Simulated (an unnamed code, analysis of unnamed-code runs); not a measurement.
# Cr_Li in LiF (Fm-3m), charge +2, part 2 of 2

One charge state (+2) of a substitutional impurity in LiF (Fm-3m), run in a cell of 64 host atoms with 1 Li taken out and 1 Cr put in.

unnamed code; plane-wave PAW DFT, LDA+U (2 eV); relaxation and single points of a defect supercell at fixed charge in a uniform background.

So far: The structure; Geometry, LDA+U (2 eV).

### 3. Single point on the relaxed structure

Level of this step: plane-wave PAW DFT, LDA+U; single point of a charged defect supercell on the structure relaxed with LDA+U (unnamed code).

This run also reports how far each state near the gap is spread, and the spin density at the nuclei.

The input, qp2_M3.point/input.yaml:

```yaml
crystal:
  checkpoint: "../qp2_M3.relax_smeared.run"
  host: checkpoint
total_charge: 2
basis:
  ecutwfc: 420
  xc_grid: 2
hamiltonian:
  xc: lda
  hubbard: { sites: [{ species: Cr, l: d, u_eff: 2.0 }] }
kpoints:
  mp_grid: { grid: [1, 1, 1] }
magnetization:
  spin_polarized: true
  initial_magnetization: 3
  spin_locking: { lock_magnetization: hard }
scf:
  occupations: { method: fermi_dirac, width: 0.01 }
  max_iter: 60
output:
  forces: true
  eigenvalues: true
  charged_corrections:
    epsilon: 2.11
    static_epsilon: 7.43
    defect_position: [0.5, 0.5, 0.5]
  eigenstates: { localisation: true }
  populations: true
  efg: {}
  band_densities: [{ bands: [v1, v1] }, { bands: [c1, c1] }]
  write_density: true
  write_potential: true
  volumetric_format: npy
checkpoint:
  write: "../qp2_M3.point.run"
  compress: false
  write_wavefunctions: false
  write_every: 100000
```

Command:

```sh
$ dft run input.yaml --threads 4 --pin off --max-ram 7536MiB --backend cpu --events-out ev --progress --plain --runs-dir out
```

Numbers of over 12 decimals in the logs are rounded to 6 here.

Log:

```text
[...]
crystal.checkpoint: the structure is that of <dir>, a `relax` run, at its step 6: its result, under lda at a charge of 2 e; 64 atoms read, 1 with a starting moment; no density is read with it (checkpoint.read); crystal.structure_sha256 for this input is
[...]
Crystal: 64 atoms, lattice volume = 477.802 Å³
Basis set: ecut = 420 eV, 9315 PW (Γ), exchange–correlation on 108×108×108 points (8 copies of the dense FFT grid, shifted against one another)
Bands: 230, of which v1, the nominal top of the filled ones, is band 165 counted from 1 (164 counted from 0)
Symmetry: 1 space group operations
[...]
k-points: 1
[...]
Starting moments: Σ|m| = 3 μB on 1 of 64 sites
[...]
SCF iter   1: F=—  HF=-35099.315048 eV  |F-HF|=—  |Δ(HF+E_count)|=         —  Δρ=1.13e-1 (↑7.78e-2 ↓1.13e-1)  dr2=1.98e2  dr2_m=2.12e0  M=3.000 μB ∫|m|=3.396 μB  β_m=0.30  ethr=3.10e-3  ⟨swp⟩=6.0  Hψ=1854  notcnv=0  defer=24
[...]
spin=Collinear: Resta preconditioning applied to the charge; magnetization (m = ρ↑ − ρ↓) channel mixes plain (no charge-response kernel on spin).
SCF iter   2: F=—  HF=-35091.313277 eV  |F-HF|=—  |Δ(HF+E_count)|=    8.00e0  Δρ=4.18e-2 (↑3.61e-2 ↓4.18e-2)  dr2=2.25e1  dr2_m=4.23e-1  M=3.000 μB ∫|m|=3.132 μB  β_m=0.27  ethr=3.10e-3  ⟨swp⟩=5.0  Hψ=896  notcnv=0  defer=114
[...]
SCF iter  13: F=-35086.859985 eV  HF=-35086.859985 eV  |F-HF|=9.75e-9  |Δ(HF+E_count)|=   2.39e-7  Δρ=1.25e-6 (↑1.25e-6 ↓9.65e-7)  dr2=1.30e-8  dr2_m=5.42e-10  M=3.000 μB ∫|m|=3.164 μB  ethr=3.04e-11  ⟨swp⟩=18.5  Hψ=4158  notcnv=0
SCF 1 converged in 13 iterations: F = -35086.859985 eV  dr2 = 1.30e-8
[...]
SCF converged after 13 iterations
[...]
Magnetization: 3.0000 μB (166.0000 up, 163.0000 down)
Absolute magnetization: 3.1746 μB (∫|ρ↑−ρ↓|, with the PAW one-centre terms)
[...]
Per-site moments (μB) at R_I (Å): [(-7.515739171607077e-7, 0.811002), (1.4819360071436873e-6, 0.797486), (1.481881501832217e-6, 0.797514), [... 61 left out ...]
Free energy (F): -35086.859985 eV
[...]
Internal energy: -35086.859985 eV  (E = F + TS)
E sigma→0 (E₀):  -35086.859985 eV
Fermi energy:    4.842682 (↑ 4.842682, ↓ 4.462860) eV
[...]
--- Forces (eV/Å), atoms counted from 1 ---
  atom   1  Li     0.00072220     0.00060722     0.00088416
  atom   2  Li     0.00101051     0.00087663     0.00111979
  [... 16 atoms left out ...]
  atom  19  Li     0.00126374    -0.00007173     0.00102139
  [... 8 atoms left out ...]
  atom  28  Li     0.00108031    -0.00024519    -0.00064070
  [... 2 atoms left out ...]
  atom  31  F     -0.00050152    -0.00041654     0.00083064
  [... 14 atoms left out ...]
  atom  46  F      0.00076057    -0.00059527    -0.00057085
  [... 3 atoms left out ...]
  atom  50  Li    -0.00039238    -0.00049260    -0.00038323
  [... 2 atoms left out ...]
  atom  53  F      0.00003668     0.00101399     0.00038302
  [... 3 atoms left out ...]
  atom  57  Cr     0.00072972     0.00002582     0.00119312
  [... 3 atoms left out ...]
  atom  61  F      0.00103645     0.00007641     0.00004478
  atom  62  F     -0.00058376     0.00042002     0.00120740
  atom  63  F      0.00049349    -0.00039026     0.00005730
  [... 1 atom left out ...]
  max |Σ_I F_I| component: 2.45e-6 eV/Å
--- PAW observables at the nuclei: V_zz in 10²¹ V/m², potentials from the cell's mean, atoms counted from 1 ---
  [... 36 lines on atoms farther from the defect left out ...]
  atom  19  Li V_zz =    +0.083819   η = 0.9583   by run symmetry: allowed
            electrostatic potential = -167.120088 V   contact ρ = 91.374695 e/Å³   contact ρ_s (e/Å³): all electrons +0.001507, valence +0.001474
  [... 16 lines on atoms farther from the defect left out ...]
  atom  28  Li V_zz =    +0.083816   η = 0.9617   by run symmetry: allowed
[...]
atom  31  F  V_zz =    +7.779141   η = 0.0001   by run symmetry: allowed
[...]
atom  46  F  V_zz =    +7.778451   η = 0.0001   by run symmetry: allowed
[...]
atom  50  Li V_zz =    +0.083782   η = 0.9611   by run symmetry: allowed
[...]
atom  53  F  V_zz =    +7.779563   η = 0.0001   by run symmetry: allowed
[...]
atom  57  Cr V_zz =    -0.001744   η = 0.7996   by run symmetry: allowed
[...]
atom  61  F  V_zz =    +7.776861   η = 0.0002   by run symmetry: allowed
[...]
atom  62  F  V_zz =    +7.776916   η = 0.0003   by run symmetry: allowed
[...]
atom  63  F  V_zz =    +7.777224   η = 0.0000   by run symmetry: allowed
[...]
--- Charged-cell corrections in eV (Makov–Payne, q = +2.000 e, ε = 2.110 of the electrons, 7.430 with the ions) ---
[...]
E_corr1          = +4.953605  (monopole, q²α_M/2εL)
  F Makov-Payne    = n/a  (the rows are of the electrons' constant alone; dft place-levels tells what screens the charge)
[...]
--- Band table (eV) ---
[...]
Occupation matrices written to <dir>
--- Löwdin populations: 64 sites ---
  site symbol       q [e]    m [muB]
     0     Li      2.2206     0.0000
     1     Li      2.2214     0.0000
  [... 16 atoms left out ...]
    18     Li      2.2228     0.0026
  [... 8 atoms left out ...]
    27     Li      2.2228     0.0026
  [... 2 atoms left out ...]
    30      F      7.5447     0.0224
  [... 14 atoms left out ...]
    45      F      7.5448     0.0224
  [... 3 atoms left out ...]
    49     Li      2.2228     0.0026
  [... 2 atoms left out ...]
    52      F      7.5447     0.0224
  [... 3 atoms left out ...]
    56     Cr     12.5715     2.7989
  [... 3 atoms left out ...]
    60      F      7.5448     0.0224
    61      F      7.5448     0.0224
    62      F      7.5448     0.0224
  [... 1 atom left out ...]
  spilling = 0.006072 (of n_electrons = 329.000000)
--- Band densities, each state counted as filled ---
  window                                       electrons  max residual (eV)  cut levels
  bands: [v1, v1]                    1.000000 + 1.000000             3.6e-5           2
  bands: [c1, c1]                    1.000000 + 1.000000             3.6e-5           2
```

The job ended after 15 s (4 threads of Arm Neoverse V2, shared host; peak memory 0.92 GiB; 56 s of CPU time).

From eigenstates.tsv, first k-point; energies on the run's zero. The participation number counts the atoms that a state is spread over, of 64; bands count from 0.

| spin | band | energy (eV) | occupation | participation | largest share on | share |
| --- | --- | --- | --- | --- | --- | --- |
| down | 157 | 1.698 | 1.00 | 8.9 | F6 | 0.13 |
| down | 158 | 1.716 | 1.00 | 8.3 | F5 | 0.22 |
| down | 159 | 1.716 | 1.00 | 8.3 | F6 | 0.18 |
| down | 160 | 1.840 | 1.00 | 27.2 | F5 | 0.06 |
| down | 161 | 1.840 | 1.00 | 27.9 | F6 | 0.06 |
| down | 162 | 1.840 | 1.00 | 28.0 | F7 | 0.05 |
| down | 163 | 7.086 | 0.00 | 1.4 | Cr57 | 0.84 |
| down | 164 | 7.086 | 0.00 | 1.4 | Cr57 | 0.84 |
| down | 165 | 7.086 | 0.00 | 1.4 | Cr57 | 0.84 |
| down | 166 | 8.389 | 0.00 | 1.6 | Cr57 | 0.77 |
| down | 167 | 8.389 | 0.00 | 1.6 | Cr57 | 0.77 |
| up | 160 | 1.839 | 1.00 | 27.1 | F5 | 0.06 |
| up | 161 | 1.839 | 1.00 | 27.8 | F6 | 0.06 |
| up | 162 | 1.839 | 1.00 | 27.9 | F7 | 0.05 |
| up | 163 | 3.047 | 1.00 | 1.9 | Cr57 | 0.72 |
| up | 164 | 3.047 | 1.00 | 1.9 | Cr57 | 0.72 |
| up | 165 | 3.047 | 1.00 | 1.9 | Cr57 | 0.72 |
| up | 166 | 6.634 | 0.00 | 1.8 | Cr57 | 0.73 |
| up | 167 | 6.634 | 0.00 | 1.8 | Cr57 | 0.73 |
| up | 168 | 11.186 | 0.00 | 48.6 | Cr57 | 0.05 |
| up | 169 | 12.674 | 0.00 | 50.5 | F46 | 0.04 |
| up | 170 | 12.674 | 0.00 | 51.6 | F61 | 0.04 |

Under LDA+U (2 eV) at the zone centre alone, the highest filled state is spin up, spread over 2 of 64 atoms, and the lowest empty one, 3.59 eV above it, is spin up, spread over 2 of 64 atoms.

Valence electrons by atom (Löwdin), nearest atoms first, with the excess over far atoms of the same element, which can also hold differences between inequivalent host sites (the log counts sites from 0):

| atom | distance from the centre (Å) | electrons | excess |
| --- | --- | --- | --- |
| Cr57 | 0.01 | 12.571 | - |
| F53 | 1.88 | 7.545 | -0.160 |
| F31 | 1.88 | 7.545 | -0.160 |
| F62 | 1.88 | 7.545 | -0.160 |
| F46 | 1.89 | 7.545 | -0.160 |
| F63 | 1.89 | 7.545 | -0.160 |
| F61 | 1.89 | 7.545 | -0.160 |
| Li19 | 2.90 | 2.223 | 0.002 |

The largest moments in the atoms' spheres: Cr57 2.33, F53 0.02, F31 0.02, F46 0.02, F62 0.02, F63 0.02 μB.

Isotropic hyperfine couplings from the contact spin densities (Fermi contact term with core polarisation, no dipolar part), the largest:

| atom | isotope | distance from the centre (Å) | contact spin density (e/Å³) | A (MHz) |
| --- | --- | --- | --- | --- |
| Cr57 | 53Cr | 0.01 | -2.52 | 31.5 |
| F31 | 19F | 1.88 | -0.0524 | -10.9 |
| F46 | 19F | 1.89 | -0.0524 | -10.9 |
| F53 | 19F | 1.88 | -0.0524 | -10.9 |
| F62 | 19F | 1.88 | -0.0524 | -10.9 |
| F63 | 19F | 1.89 | -0.0524 | -10.9 |
| F61 | 19F | 1.89 | -0.0523 | -10.9 |
| F21 | 19F | 4.35 | -0.00205 | -0.4 |
| F23 | 19F | 4.35 | -0.00205 | -0.4 |
| F30 | 19F | 4.35 | -0.00205 | -0.4 |

Spin density in the ac plane at fractional y = 0.500, through the centre, with atoms of Li and F and Cr within 0.45 Å of it.

Values in e/Å³, 12 rows by 16 columns, each cell a mean:
```
0.0 0.0 0.0 0.0 0.0 0.0 0.0 0.0 0.0 0.0 0.0 0.0 0.0 0.0 0.0 0.0
0.0 0.0 0.0 0.0 0.0 0.0 0.0 0.0 0.0 0.0 0.0 0.0 0.0 0.0 0.0 0.0
0.0 0.0 0.0 0.0 0.0 0.0 0.0 0.0 0.0 0.0 0.0 0.0 0.0 0.0 0.0 0.0
0.0 0.0 0.0 0.0 0.0 0.0 0.0 0.0 0.0 0.0 0.0 0.0 0.0 0.0 0.0 0.0
0.0 0.0 0.0 0.0 0.0 0.0 0.1 0.1 0.1 0.1 0.0 0.0 0.0 0.0 0.0 0.0
0.0 0.0 0.0 0.0 0.0 0.0 0.1 1.7 2.6 0.5 0.0 0.0 0.0 0.0 0.0 0.0
0.0 0.0 0.0 0.0 0.0 0.0 0.1 1.1 1.5 0.4 0.0 0.0 0.0 0.0 0.0 0.0
0.0 0.0 0.0 0.0 0.0 0.0 0.0 0.0 0.0 0.0 0.0 0.0 0.0 0.0 0.0 0.0
0.0 0.0 0.0 0.0 0.0 0.0 0.0 0.0 0.0 0.0 0.0 0.0 0.0 0.0 0.0 0.0
0.0 0.0 0.0 0.0 0.0 0.0 0.0 0.0 0.0 0.0 0.0 0.0 0.0 0.0 0.0 0.0
0.0 0.0 0.0 0.0 0.0 0.0 0.0 0.0 0.0 0.0 0.0 0.0 0.0 0.0 0.0 0.0
0.0 0.0 0.0 0.0 0.0 0.0 0.0 0.0 0.0 0.0 0.0 0.0 0.0 0.0 0.0 0.0
```
Columns run along a (7.8 Å), rows up along c (7.8 Å). Atoms in or near the plane, at fractional coordinates: Li at (0.00, 0.00), Li at (0.24, 0.24), F at (0.00, 0.25), F at (0.25, 0.00), Li at (0.00, 0.50), Li at (0.24, 0.76), F at (0.00, 0.75), F at (0.26, 0.50), Li at (0.50, 0.00), Li at (0.76, 0.24), F at (0.50, 0.26), F at (0.75, 0.00), Cr at (0.50, 0.50), Li at (0.76, 0.76) and more.

Valence density in the ac plane at fractional y = 0.500, through the centre, with atoms of Li and F and Cr within 0.45 Å of it. It is the smooth field of the valence electrons, not physical close to the nuclei.

Ten even steps from '0' (0 e/Å³) to '9' (19 e/Å³), each cell a mean:
```
2000143000120001420001
0000000000000000000000
0000000000000000000000
1000000000000000000000
4100131000231000220002
6200131000462000220004
2100000000221000000001
0000000000000000000000
0000000000000000000000
1000022000341001210000
3100155101694002630002
2000133101463002420001
0000000000110000000000
0000000000000000000000
1000000000110000000000
4200010000352000110003
5200141000352000330004
1000010000110000110001
0000000000000000000000
0000000000000000000000
1000022000010001210000
3100254100231002641002
```
Columns run along a (7.8 Å), rows up along c (7.8 Å). Atoms in or near the plane, at fractional coordinates: Li at (0.00, 0.00), Li at (0.24, 0.24), F at (0.00, 0.25), F at (0.25, 0.00), Li at (0.00, 0.50), Li at (0.24, 0.76), F at (0.00, 0.75), F at (0.26, 0.50), Li at (0.50, 0.00), Li at (0.76, 0.24), F at (0.50, 0.26), F at (0.75, 0.00), Cr at (0.50, 0.50), Li at (0.76, 0.76) and more.

Electrostatic potential energy in the ac plane at fractional y = 0.500, through the centre, with atoms of Li and F and Cr within 0.45 Å of it. With pseudopotentials it is smooth inside the atoms' cores, unlike the true potential.

Values in eV, 12 rows by 16 columns, each cell a mean:
```
-14   1   6 -15 -25  -2   5  -9 -14   0   5 -17 -24   0   5  -8
  2   7   6   1   1   6   8   5   3   7   7   4  -1   5   8   5
-34  -7   0 -22 -22   0   4 -25 -33  -6   5 -13 -27  -9   3 -26
-25  -2   4  -7  -7   4   4 -23 -31  -5   6  -2 -10   0   5 -17
  3   6   8   5   1   5   2 -11 -15  -3   5   3   2   7   7   4
-23  -4   4 -24 -37 -17 -14 -35 -38 -27  -6 -32 -34  -4   3 -16
-14   0   6 -13 -26  -8  -9 -31 -34 -20  -2 -21 -23   1   5  -9
  0   7   7   5   4   6   4  -6 -12   1   6   5   4   7   8   3
-35  -8   2 -16 -16   1   2 -31 -38 -10   5  -9 -20  -6   3 -28
-23  -1   2 -16 -16   2   6 -13 -20   0   6  -8 -20  -5   5 -15
  3   7   7   3   0   7   7   4   2   6   8   3   0   6   7   5
-22  -3   4 -26 -35  -9   4 -16 -23  -3   3 -28 -34  -6   4 -15
```
Columns run along a (7.8 Å; values clipped at the 3rd and 97th percentile), rows up along c (7.8 Å). Atoms in or near the plane, at fractional coordinates: Li at (0.00, 0.00), Li at (0.24, 0.24), F at (0.00, 0.25), F at (0.25, 0.00), Li at (0.00, 0.50), Li at (0.24, 0.76), F at (0.00, 0.75), F at (0.26, 0.50), Li at (0.50, 0.00), Li at (0.76, 0.24), F at (0.50, 0.26), F at (0.75, 0.00), Cr at (0.50, 0.50), Li at (0.76, 0.76) and more.

From the caveats of place-levels on the LDA+U (2 eV) run of this state at the zone centre alone, each cut to its opening words:

- charge +2 (3 μB): how wide its charge is, is not read beside other atoms or cores, and a band state would take no correction
- charge +2 (3 μB): its only k-point is the zone centre, where a defect's energies can be off by tenths of an eV or more
- charge +2 (3 μB): flagged: stability check not made

### 4. Results

```json
{"charge": "+2", "total moment": "3.00 μB, locked in the input", "energy gained in the first finished relaxation of this state as set up": "2.06 eV, from the randomly displaced start", "largest displacement from the ideal sites": "0.15 Å", "neighbours of Cr57": "F 1.88, F 1.88, F 1.88, F 1.88, F 1.88, F 1.88 Å", "move of Cr57 off its site": "0.00 Å", "highest filled state at the first k-point": "spin up, spread over 2 of 64 atoms", "lowest empty state at the first k-point": "3.59 eV above it, spin up, spread over 2 of 64 atoms", "largest moment in an atom's sphere": "2.33 μB on Cr57", "largest contact hyperfine coupling": "32 MHz (53Cr, Cr57)"}
```

At charge +2 the cell relaxes by 2.06 eV from its start (a figure that depends in part on that start) in its first finished relaxation; after the last one (LDA+U (2 eV)) atoms stand up to 0.15 Å from the ideal sites; at the first k-point the highest filled state is spread over 2 of 64 atoms and the lowest empty one lies 3.59 eV above it. place-levels (LDA+U) holds charge +2 at 3 μB. The energy fell by 2.060 eV from the randomly displaced start; against the sites as typed, Li19 ends farthest off, by 0.15 Å, once the mean shift is taken out. Limits: sampling at the zone centre alone can move energies of charged and open-shell states by tenths of an eV or more in cells of this size; the images are only 7.8 Å apart; the impurity's levels and spin depend on the U chosen (Cr d 2.0 eV).

[Logs are printed without paths, hosts, clocks, repeated set-up lines and the standing remarks that a program may print on its own settings, such as how far it seeks lower states.]

[Hosts, paths, dates, database ids (printed as entryN), source tags and the programs' standing remarks are cut or masked in the printed files.]

[A defect's name tells the site on which it was built; relaxed atoms can leave that site.]

[For some hosts the program warned that the k-mesh of the response run may be too coarse for force constants and the static dielectric constant; such warnings are not shown here.]
